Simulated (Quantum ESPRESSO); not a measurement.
## Magnetic state of RbMnF3 from several starts

Aim: find out which collinear order of RbMnF3 costs least.

Program: Quantum ESPRESSO 7.5. Level of theory: PBE with U = 4 eV on Mn d (ortho-atomic projectors); plane waves with GBRV 1.5 PBE potentials, no spin-orbit coupling. Results are calculated unless marked as measured.

## Step 1: The structure

It takes space group Pm-3m (No. 221, cubic). Conventional cell: a = 4.232 Å, b = 4.232 Å, c = 4.232 Å, α = 90.00°, β = 90.00°, γ = 90.00°. Nearest to Rb lie 12 F at 2.99 Å. Nearest to Mn lie 6 F at 2.12 Å. Nearest to F lie 2 Mn at 2.12 Å and 4 Rb at 2.99 Å. Farther neighbours and most contacts between anions are not listed.

The cell comes from Materials Project 2023-11-01, a database of computed structures, and need not be the stable phase.

## Step 2: Run 1 (ferro +)

The signs are those of the starting moments on the seeded atoms, the atoms that are given a moment.

pw.in

```
&CONTROL
  calculation = 'scf'
  prefix = 'pwscf'
  outdir = './tmp'
  pseudo_dir = './pseudo'
  disk_io = 'nowf'
/
&SYSTEM
  ibrav = 0
  celldm(1) = 8
  nat = 5
  ntyp = 3
  ecutwfc = 40
  ecutrho = 280
  nbnd = 34
  occupations = 'smearing'
  smearing = 'fd'
  degauss = 0.00367493
  nspin = 2
  starting_magnetization(1) = 0
  starting_magnetization(2) = 0.3
  starting_magnetization(3) = 0
/
&ELECTRONS
  conv_thr = 1d-08
  electron_maxstep = 150
  mixing_beta = 0.3
/
ATOMIC_SPECIES
Rb     85.4678 rb_pbe_v1.uspp.F.UPF
Mn     54.9380 mn_pbe_v1.5.uspp.F.UPF
F      18.9984 f_pbe_v1.4.uspp.F.UPF
CELL_PARAMETERS alat
   0.9997766468386    0.0000000000000    0.0000000000000
   0.0000000000000    0.9997766468386    0.0000000000000
   0.0000000000000    0.0000000000000    0.9997766468386
ATOMIC_POSITIONS crystal
Rb      0.0000000000    0.0000000000    0.0000000000
Mn      0.5000000000    0.5000000000    0.5000000000
F       0.5000000000    0.0000000000    0.5000000000
F       0.5000000000    0.5000000000    0.0000000000
F       0.0000000000    0.5000000000    0.5000000000
K_POINTS automatic
6 6 6 0 0 0
HUBBARD {ortho-atomic}
U Mn-3d 4.0000
```

Command:

```console
OMP_NUM_THREADS=1 mpirun -n 4 pw.x -nk 4 -in pw.in > pw.out
```

Log:

```text
Program PWSCF v.7.5 starts

     Message from routine setup:
     using ibrav=0 with symmetry is DISCOURAGED, use correct ibrav instead

     K-points division:     npool     =       4
     Subspace diagonalization in iterative solution of the eigenvalue problem:

     G-vector sticks info
     --------------------
     sticks:   dense  smooth     PW     G-vecs:    dense   smooth      PW
     Sum        1433     805    241                40483    17461    2945

     Using Slab Decomposition

     bravais-lattice index     =            0
     lattice parameter (alat)  =       8.0000  a.u.
     unit-cell volume          =     511.6570 (a.u.)^3
     number of atoms/cell      =            5
     number of atomic types    =            3
     number of electrons       =        45.00
     number of Kohn-Sham states=           34
     kinetic-energy cutoff     =      40.0000  Ry
     charge density cutoff     =     280.0000  Ry
     scf convergence threshold =      1.0E-08
     mixing beta               =       0.3000
     number of iterations used =            8  plain     mixing
     Exchange-correlation=  SLA  PW   PBX  PBC
                           (   1   4   3   4   0   0   0)
     Hubbard projectors: ortho-atomic
     Hubbard parameters of DFT+U (Dudarev formulation) in eV:
     U(Mn-3d) =  4.0000

     Internal variables: lda_plus_u =T, lda_plus_u_kind = 0

     Internal variables: orbital_resolved =F, hub_pot_fix =F, apply_U = F

     celldm(1)=   8.000000  celldm(2)=   0.000000  celldm(3)=   0.000000
     celldm(4)=   0.000000  celldm(5)=   0.000000  celldm(6)=   0.000000

     crystal axes: (cart. coord. in units of alat)
               a(1) = (   0.999777   0.000000   0.000000 )
               a(2) = (   0.000000   0.999777   0.000000 )
               a(3) = (   0.000000   0.000000   0.999777 )

     reciprocal axes: (cart. coord. in units 2 pi/alat)
               b(1) = (  1.000223  0.000000  0.000000 )
               b(2) = (  0.000000  1.000223  0.000000 )
               b(3) = (  0.000000  0.000000  1.000223 )

     PseudoPot. # 1 for Rb read from file:
     rb_pbe_v1.uspp.F.UPF
     Pseudo is Ultrasoft + core correction, Zval =  9.0
     Generated by new atomic code, or converted to UPF format
     Using radial grid of  881 points,  6 beta functions with:
                l(1) =   0
                l(2) =   0
                l(3) =   1
                l(4) =   1
                l(5) =   2
                l(6) =   2
     Q(r) pseudized with  8 coefficients,  rinner =    1.900   1.900   1.900
                                                       1.900   1.900

     PseudoPot. # 2 for Mn read from file:
     mn_pbe_v1.5.uspp.F.UPF
     Pseudo is Ultrasoft + core correction, Zval = 15.0
     Generated by new atomic code, or converted to UPF format
     Using radial grid of  859 points,  6 beta functions with:
                l(1) =   0
                l(2) =   0
                l(3) =   1
                l(4) =   1
                l(5) =   2
                l(6) =   2
     Q(r) pseudized with  8 coefficients,  rinner =    0.950   0.950   0.950
                                                       0.950   0.950

     PseudoPot. # 3 for F  read from file:
     f_pbe_v1.4.uspp.F.UPF
     Pseudo is Ultrasoft, Zval =  7.0
     Generated by new atomic code, or converted to UPF format
     Using radial grid of  799 points,  4 beta functions with:
                l(1) =   0
                l(2) =   0
                l(3) =   1
                l(4) =   1
     Q(r) pseudized with  8 coefficients,  rinner =    0.950   0.950   0.950

     atomic species   valence    mass     pseudopotential
     Rb                9.00    85.46780     Rb( 1.00)
     Mn               15.00    54.93800     Mn( 1.00)
     F                 7.00    18.99840     F ( 1.00)

     Starting magnetic structure
     atomic species   magnetization
     Rb              0.000
     Mn              0.300
     F               0.000

     48 Sym. Ops., with inversion, found

   Cartesian axes

     site n.     atom                  positions (alat units)
         1        Rb     tau(   1) = (   0.0000000   0.0000000   0.0000000  )
         2        Mn     tau(   2) = (   0.4998883   0.4998883   0.4998883  )
         3        F      tau(   3) = (   0.4998883   0.0000000   0.4998883  )
         4        F      tau(   4) = (   0.4998883   0.4998883   0.0000000  )
         5        F      tau(   5) = (   0.0000000   0.4998883   0.4998883  )

     number of k points=    20  Fermi-Dirac smearing, width (Ry)=  0.0037
                       cart. coord. in units 2pi/alat
        k(    1) = (   0.0000000   0.0000000   0.0000000), wk =   0.0046296
        k(    2) = (   0.0000000   0.0000000   0.1667039), wk =   0.0277778
        k(    3) = (   0.0000000   0.0000000   0.3334078), wk =   0.0277778
        k(    4) = (   0.0000000   0.0000000  -0.5001117), wk =   0.0138889
        k(    5) = (   0.0000000   0.1667039   0.1667039), wk =   0.0555556
        [... 15 further k-points ...]

     Dense  grid:    40483 G-vectors     FFT dimensions: (  45,  45,  45)

     Smooth grid:    17461 G-vectors     FFT dimensions: (  36,  36,  36)

     Check: negative core charge=   -0.000023
     Generating pointlists ...
     new r_m :   0.2916 (alat units)  2.3329 (a.u.) for type    1
     new r_m :   0.2062 (alat units)  1.6496 (a.u.) for type    2
     new r_m :   0.2062 (alat units)  1.6496 (a.u.) for type    3

     Initial potential from superposition of free atoms

     starting charge      43.9944, renormalised to      45.0000

     negative rho (up, down):  3.710E-02 3.712E-02

     STARTING HUBBARD OCCUPATIONS:

     =================== HUBBARD OCCUPATIONS ===================
     ------------------------ ATOM    2 ------------------------
     Tr[ns(  2)] (up, down, total) =   5.00000  0.00000  5.00000
     Atomic magnetic moment for atom   2 =   5.00000
     [... lines left out ...]
     Number of occupied Hubbard levels =    5.0000

     Atomic wfc used for Hubbard projectors are orthogonalized

     Starting wfcs are   35 randomized atomic wfcs

     Self-consistent Calculation

     iteration #  1     ecut=    40.00 Ry     beta= 0.30
     Davidson diagonalization with overlap
     ethr =  1.00E-02,  avg # of iterations =  3.9

     =================== HUBBARD OCCUPATIONS ===================
     ------------------------ ATOM    2 ------------------------
     Tr[ns(  2)] (up, down, total) =   4.95260  0.13204  5.08464
     Atomic magnetic moment for atom   2 =   4.82056
     [... lines left out ...]
     Number of occupied Hubbard levels =    5.0846

     Threshold (ethr) on eigenvalues was too large:
     Diagonalizing with lowered threshold

     Davidson diagonalization with overlap
     ethr =  8.61E-04,  avg # of iterations =  1.2

     negative rho (up, down):  3.663E-02 3.664E-02

     total energy              =    -410.58963817 Ry
     estimated scf accuracy    <       0.39124781 Ry

     total magnetization       =     5.00 Bohr mag/cell
     absolute magnetization    =     5.00 Bohr mag/cell

     iteration #  2     ecut=    40.00 Ry     beta= 0.30
     Davidson diagonalization with overlap
     ethr =  8.69E-04,  avg # of iterations =  2.3

     negative rho (up, down):  3.647E-02 3.647E-02

     total energy              =    -410.63861165 Ry
     estimated scf accuracy    <       0.04694557 Ry

     total magnetization       =     5.00 Bohr mag/cell
     absolute magnetization    =     5.00 Bohr mag/cell

     iteration #  3     ecut=    40.00 Ry     beta= 0.30
     Davidson diagonalization with overlap
     ethr =  1.04E-04,  avg # of iterations =  2.5

     negative rho (up, down):  3.650E-02 3.650E-02

     total energy              =    -410.64498709 Ry
     estimated scf accuracy    <       0.01524516 Ry

     total magnetization       =     5.00 Bohr mag/cell
     absolute magnetization    =     5.00 Bohr mag/cell

     [... further iterations left out ...]

     iteration #  8     ecut=    40.00 Ry     beta= 0.30
     Davidson diagonalization with overlap
     ethr =  3.58E-09,  avg # of iterations =  2.0

     negative rho (up, down):  3.658E-02 3.656E-02

     total energy              =    -410.64682328 Ry
     estimated scf accuracy    <       0.00000108 Ry

     total magnetization       =     5.00 Bohr mag/cell
     absolute magnetization    =     5.01 Bohr mag/cell

     iteration #  9     ecut=    40.00 Ry     beta= 0.30
     Davidson diagonalization with overlap
     ethr =  2.39E-09,  avg # of iterations =  2.4

     negative rho (up, down):  3.657E-02 3.656E-02

     total energy              =    -410.64682369 Ry
     estimated scf accuracy    <       0.00000020 Ry

     total magnetization       =     5.00 Bohr mag/cell
     absolute magnetization    =     5.01 Bohr mag/cell

     iteration # 10     ecut=    40.00 Ry     beta= 0.30
     Davidson diagonalization with overlap
     ethr =  4.52E-10,  avg # of iterations =  2.0

     negative rho (up, down):  3.658E-02 3.656E-02

     total energy              =    -410.64682374 Ry
     estimated scf accuracy    <       0.00000001 Ry

     total magnetization       =     5.00 Bohr mag/cell
     absolute magnetization    =     5.01 Bohr mag/cell

     iteration # 11     ecut=    40.00 Ry     beta= 0.30
     Davidson diagonalization with overlap
     ethr =  2.46E-11,  avg # of iterations =  2.8

     negative rho (up, down):  3.658E-02 3.656E-02

     Magnetic moment per site  (integrated on atomic sphere of radius R)
     atom   1 (R=0.292)  charge=  7.3516  magn=  0.0006
     atom   2 (R=0.206)  charge= 12.3646  magn=  4.2523
     atom   3 (R=0.206)  charge=  6.7263  magn=  0.0523
     atom   4 (R=0.206)  charge=  6.7263  magn=  0.0523
     atom   5 (R=0.206)  charge=  6.7263  magn=  0.0523

     End of self-consistent calculation

     =================== HUBBARD OCCUPATIONS ===================
     ------------------------ ATOM    2 ------------------------
     Tr[ns(  2)] (up, down, total) =   4.98398  0.20272  5.18670
     Atomic magnetic moment for atom   2 =   4.78126
     [... lines left out ...]
     Number of occupied Hubbard levels =    5.1867

     [... lines left out ...]
     the Fermi energy is     8.0708 ev

!    total energy              =    -410.64682377 Ry
     estimated scf accuracy    <          1.3E-09 Ry
     smearing contrib. (-TS)   =      -0.00000000 Ry
     internal energy E=F+TS    =    -410.64682377 Ry

     The total energy is F=E-TS. E is the sum of the following terms:
     one-electron contribution =    -240.07971600 Ry
     hartree contribution      =     141.92962607 Ry
     xc contribution           =     -68.25895415 Ry
     ewald contribution        =    -244.26834454 Ry
     Hubbard energy            =       0.03056484 Ry

     total magnetization       =     5.00 Bohr mag/cell
     absolute magnetization    =     5.01 Bohr mag/cell

     convergence has been achieved in  11 iterations

=------------------------------------------------------------------------------=
   JOB DONE.
=------------------------------------------------------------------------------=
```

The job ended after 9.9 s (4 MPI ranks of Intel Xeon 6975P-C (Granite Rapids), shared host; peak memory 0.5 GiB; 39 s of CPU time).

Spin moment in the atom's sphere by atom:

| atom | spin moment in the atom's sphere (μB) |
| --- | --- |
| Rb1 | 0.00 |
| Mn2 | 4.25 |
| F3 | 0.05 |
| F4 | 0.05 |
| F5 | 0.05 |

Read from the output:

| Item | Value |
| --- | --- |
| smearing term TS | 5.01e-14 eV |
| magnetization | 5 μB |
| absolute magnetization | 5.007 μB |
| final state | ferromagnetic |

(Continued in part 2 of 3.)

[Logs and program files are shortened in this print: banners, set-up blocks, solver, clock and traceback lines can be left out without a mark of their own.]

[Logs are printed without paths, hosts, clocks, repeated set-up lines and the standing remarks that a program may print on its own settings, such as how far it seeks lower states.]

[Hosts, paths, dates, database ids (printed as entryN), source tags and the programs' standing remarks are cut or masked in the printed files.]

[Where a cell is said to come from a database of computed structures, the database is the Materials Project.]
